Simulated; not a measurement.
# Where H_Cl puts its levels in the gap of NaCl (Fm-3m), part 2 of 2

Charge states of H_Cl in NaCl (Fm-3m), set against the band edges. Model: a cell of 54 host atoms with 1 Cl taken out and 1 H put in.

Place-levels on PBEsol runs: charge-transition levels and formation energies with image-charge correction and potential alignment at the atomic sites; PAW set soft_1.

So far. Step 3 (Levels against the band edges, PBEsol): Under PBEsol the gap is 5.01 eV, (+1/0) 0.93, (0/−1) 5.06 (outside the gap) (with band filling) eV.

## 4. The same at the relaxations' own k-points

The relaxations' own energies give the levels at their sampling, for comparison.

Input file levels.relax_mesh.yaml:

```yaml
host:
  run: host.relax.run
  levels_from: { run: edges.relax.run }
states: [qm1_M1.relax.run, q0.relax.run, qp1_M1.relax.run]
chemical_potentials:
  Cl:
    energy: -1060.712045
    dataset: "<sha256 of the dataset>"
  H:
    energy: -15.609228
    dataset: "<sha256 of the dataset>"
```

Run with:

```bash
dft place-levels levels.relax_mesh.yaml -- --threads 4 --pin off --max-ram 7536MiB
```

Numbers of over 12 decimals in the logs are rounded to 6 here.

The program printed:

```text
(+1/0) 0.902 eV above the valence edge, 4.110 eV under the conduction edge
[...]
formation energy of charge +1: +2.589 eV with the Fermi level at the valence edge
formation energy of charge 0: +3.491 eV with the Fermi level at the valence edge
formation energy of charge -1: +8.550 eV with the Fermi level at the valence edge
  edges by pbesol of host.levels_from (edges.relax.run), its mesh sampled to repeats of 35.65 Å (the valence edge +0.009 eV and the conduction edge -0.249 eV from those of the host's own run), gap 5.013 eV; the host is sampled to repeats of 11.88 Å
[... the lines on each state left out ...]
```

Wall time 0.11 s (4 threads of Arm Neoverse V2, shared host).

Levels between neighbouring charges, in eV above the valence top:

```csv
,gap (eV),(+1/0),(0/−1)
"one point at (¼, ¼, ¼)",5.01,0.90,5.06
a 2×2×2 shifted mesh,5.01,0.93,5.06
```

Going from one point at (¼, ¼, ¼) to a 2×2×2 shifted mesh moves the levels that carry no band-filling term by up to 0.03 eV and formation energies against the elements by up to 0.06 eV; band-filling terms, which differ between samplings, are in these energies.

## 5. Placing the levels, r2SCAN

r2SCAN on the same structure is run to see how far the result rests on the functional, though not on the errors that semilocal functionals share; the sampling changes too, to one point at (¼, ¼, ¼), so differences hold both changes.

Input file qm1_M1.r2scan/input.yaml:

```yaml
crystal:
  checkpoint: "../qm1_M1.relax.run"
  host: checkpoint
total_charge: -1
basis:
  ecutwfc: 500
  xc_grid: 2
hamiltonian:
  xc: r2scan
  pseudopotentials: { kind: paw, paw: { folder: soft_1 } }
kpoints:
  mp_grid: { grid: [1, 1, 1], shift: [0.25, 0.25, 0.25] }
magnetization:
  spin_polarized: true
  initial_magnetization: 1
  spin_locking: { lock_magnetization: hard }
scf:
  occupations: { method: fermi_dirac, width: 0.01 }
  max_iter: 60
output:
  forces: true
  eigenvalues: true
  charged_corrections:
    epsilon: 2.56
    static_epsilon: 6.02
    defect_position: [0.5, 0.5, 0.5]
checkpoint:
  write: "../qm1_M1.r2scan.run"
  compress: false
  write_wavefunctions: false
  write_every: 100000
```

Wall time 1.7 min (4 threads); peak memory 4.5 GiB.

Input file levels.r2scan.yaml:

```yaml
host:
  run: host.r2scan.run
states: [qm1_M1.r2scan.run, q0.r2scan.run, qp1_M1.r2scan.run]
geometry_from:
  qm1_M1.r2scan.run: qm1_M1.relax.run
  q0.r2scan.run: q0.relax.run
  qp1_M1.r2scan.run: qp1_M1.relax.run
chemical_potentials:
  Cl:
    energy: -1083.515636
    dataset: "<sha256 of the dataset>"
  H:
    energy: -15.945394
    dataset: "<sha256 of the dataset>"
```

Run with:

```bash
dft place-levels levels.r2scan.yaml -- --threads 4 --pin off --max-ram 7536MiB
```

The program printed:

```text
(+1/0) 1.185 eV above the valence edge, 4.794 eV under the conduction edge
[...]
formation energy of charge +1: +2.676 eV with the Fermi level at the valence edge
formation energy of charge 0: +3.860 eV with the Fermi level at the valence edge
formation energy of charge -1: +9.881 eV with the Fermi level at the valence edge
  edges by r2scan, gap 5.978 eV; the host is sampled to repeats of 11.88 Å
[... the lines on each state left out ...]
```

Elapsed: 0.15 s, on 4 threads.

Under r2SCAN the gap is 5.98 eV, (+1/0) 1.18, (0/−1) 6.02 (outside the gap) (with band filling) eV.

## 6. What a wrong or other choice does

In this try the input is made faulty on purpose, to show what that does.

A choice is tested by changing it alone.

levels.try0.yaml is levels.point.yaml with these lines changed:

```diff
-static_epsilon: 6.02
+static_epsilon: 2.56
```

Run with:

```bash
dft place-levels levels.try0.yaml -- --threads 4 --pin off --max-ram 7536MiB
```

The program printed:

```text
(+1/0) 0.638 eV above the valence edge, 4.375 eV under the conduction edge
[...]
formation energy of charge +1: +2.915 eV with the Fermi level at the valence edge
formation energy of charge 0: +3.553 eV with the Fermi level at the valence edge
formation energy of charge -1: +8.611 eV with the Fermi level at the valence edge
vertical -1 to 0: no energy, since no alignment is typed
vertical +1 to 0: no energy, since no alignment is typed
[...]
[... the lines on each state left out ...]
```

The job ended after 0.32 s (4 threads of Arm Neoverse V2, shared host).

The change: the electronic dielectric constant for relaxed ions.

Levels in eV above the valence top; the changed ones are not the defect's:

```
           gap (eV)  (+1/0)  (0/−1)
  changed      5.01    0.64    5.06
as set up      5.01    0.93    5.06
```

The largest shift is 0.30 eV, band-filling terms included.

## 7. The ladder

Levels between neighbouring charges, in eV above each run's own valence top:

```csv
,gap (eV),(+1/0),(0/−1),CPU time a state at this stage (restarts are quicker than cold starts)
"PBEsol, 2×2×2 shifted mesh",5.01,0.93,5.06,8.1 min
"r2SCAN on PBEsol structures, (¼, ¼, ¼)",5.98,1.18,6.02,4.9 min
```

## 8. Summary of results

| Item | Value |
| --- | --- |
| gap of the host | 5.01 eV (PBEsol) |
| level (plus 1/0) | 0.93 eV above the valence top |
| level (0/minus 1) | 5.06 eV above the valence top, past the conduction bottom (5.86 eV above the valence top without the band-filling term) |
| lowest of the charges placed, just above the valence top (0.02 eV) | +1 |
| lowest of the charges placed, just below the conduction bottom (0.02 eV) | 0 |
| lowest formation energy at mid-gap of the charges run, Cl-rich | 3.55 eV |
| lowest formation energy at mid-gap of the charges run, Na-rich | -0.15 eV |

In words: Of the charges placed (−1, 0 and +1), the lowest changes at 0.93 eV (+1/0) above the valence top, in a gap of 5.01 eV. Charges above +1 were not placed, so these runs say nothing of levels that involve them. States placed: +1 at 1 μB; 0 at 0 μB; −1 at 1 μB. Other spin states or structures, where not listed, weren't placed. The program finds carriers beyond a band edge of the host and adds a band-filling term at charge −1 (-0.80 eV); steps to such a charge show no bound level, and a defect level inside a band would be read the same way. H is taken at its element; compounds, which aren't counted here, bound the chemical potentials and would shift these formation energies. The lowest formation energy (Na-rich) is negative across the gap, so the defect would form by itself: these chemical potentials lie beyond what competing compounds allow, or the host is unstable against it. Going from one point at (¼, ¼, ¼) to a 2×2×2 shifted mesh moves the levels that carry no band-filling term by up to 0.03 eV and formation energies against the elements by up to 0.06 eV; band-filling terms, which differ between samplings, are in these energies. The program doubts the alignment of potentials for at least one state, a sign that the cell is small. What this leaves open: PBEsol makes the gap too small and tends to spread out bound carriers; where a gas molecule sets a chemical potential or the host's formation energy, its binding is uncorrected.

[Logs are printed without paths, hosts, clocks, repeated set-up lines and the standing remarks that a program may print on its own settings, such as how far it seeks lower states.]

[Hosts, paths, dates, database ids (printed as entryN), source tags and the programs' standing remarks are cut or masked in the printed files.]

[Where a table of states has a column of steps, it counts the stored structures, which are thinned; the runs took as many ionic steps or more.]

[A defect's name tells the site on which it was built; relaxed atoms can leave that site.]

[For some hosts the program warned that the k-mesh of the response run may be too coarse for force constants and the static dielectric constant; such warnings are not shown here.]
